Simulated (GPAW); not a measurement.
Computed results, one entry a study.

### A GW chain in GPAW: Sr2HN (R-3m)

Symmetry: R-3m, No. 166, trigonal system. The conventional cell has a = 3.813 Å, b = 3.813 Å, c = 18.907 Å, α = 90.00°, β = 90.00°, γ = 120.00°. Nearest to Sr lie 3 N at 2.59 Å and 3 H at 2.84 Å. H has 6 Sr at 2.84 Å nearest. Nearest to N lie 6 Sr at 2.59 Å. Farther neighbours and most contacts between anions are not listed.

| Quantity | Value |
| --- | --- |
| method | DFT, LDA, plane waves, PAW (and 1 further level or step) |
| program | GPAW 26.7.0 |
| settings of one run | cutoff 600 eV, GPAW PAW setups 1.2.1 data release, 4×4×4 k-mesh, nbands 277 |
| cost | 4 runs, 5.7 min in all on 4 MPI ranks of Arm Neoverse V2, shared host (the runs of this entry) |
| notes | The cell and positions are those that the Materials Project relaxed with its own functionals (PBE, PBE+U or r2SCAN), kept fixed. Limits: no spin-orbit coupling. Bands and cutoff are finite, so the gap is not at the basis limit. The miss can reach some tenths of an eV and take either sign; the mesh is an error of its own. |
| LDA gap | 1.71 eV, indirect (only 6 meV under the direct gap) |
| G0W0 gap on the mesh | 2.42 eV |
| GW settings | 4×4×4 mesh, 124 bands, screening to 78 eV, Godby-Needs plasmon pole |
| known limits | not at the basis limit; no spin-orbit coupling |

G0W0 moves the gap on the mesh from 1.71 eV to 2.42 eV (+0.70 eV), with Z of 0.76 and 0.82 at the edges. Only 2 of the mesh's irreducible points were corrected, so a valley elsewhere could overtake.

[Runs of the session that timed out or met a known fault of the program may be left out.]

[Hosts, paths, dates, database ids (printed as entryN), source tags and the programs' standing remarks are cut or masked in the printed files.]
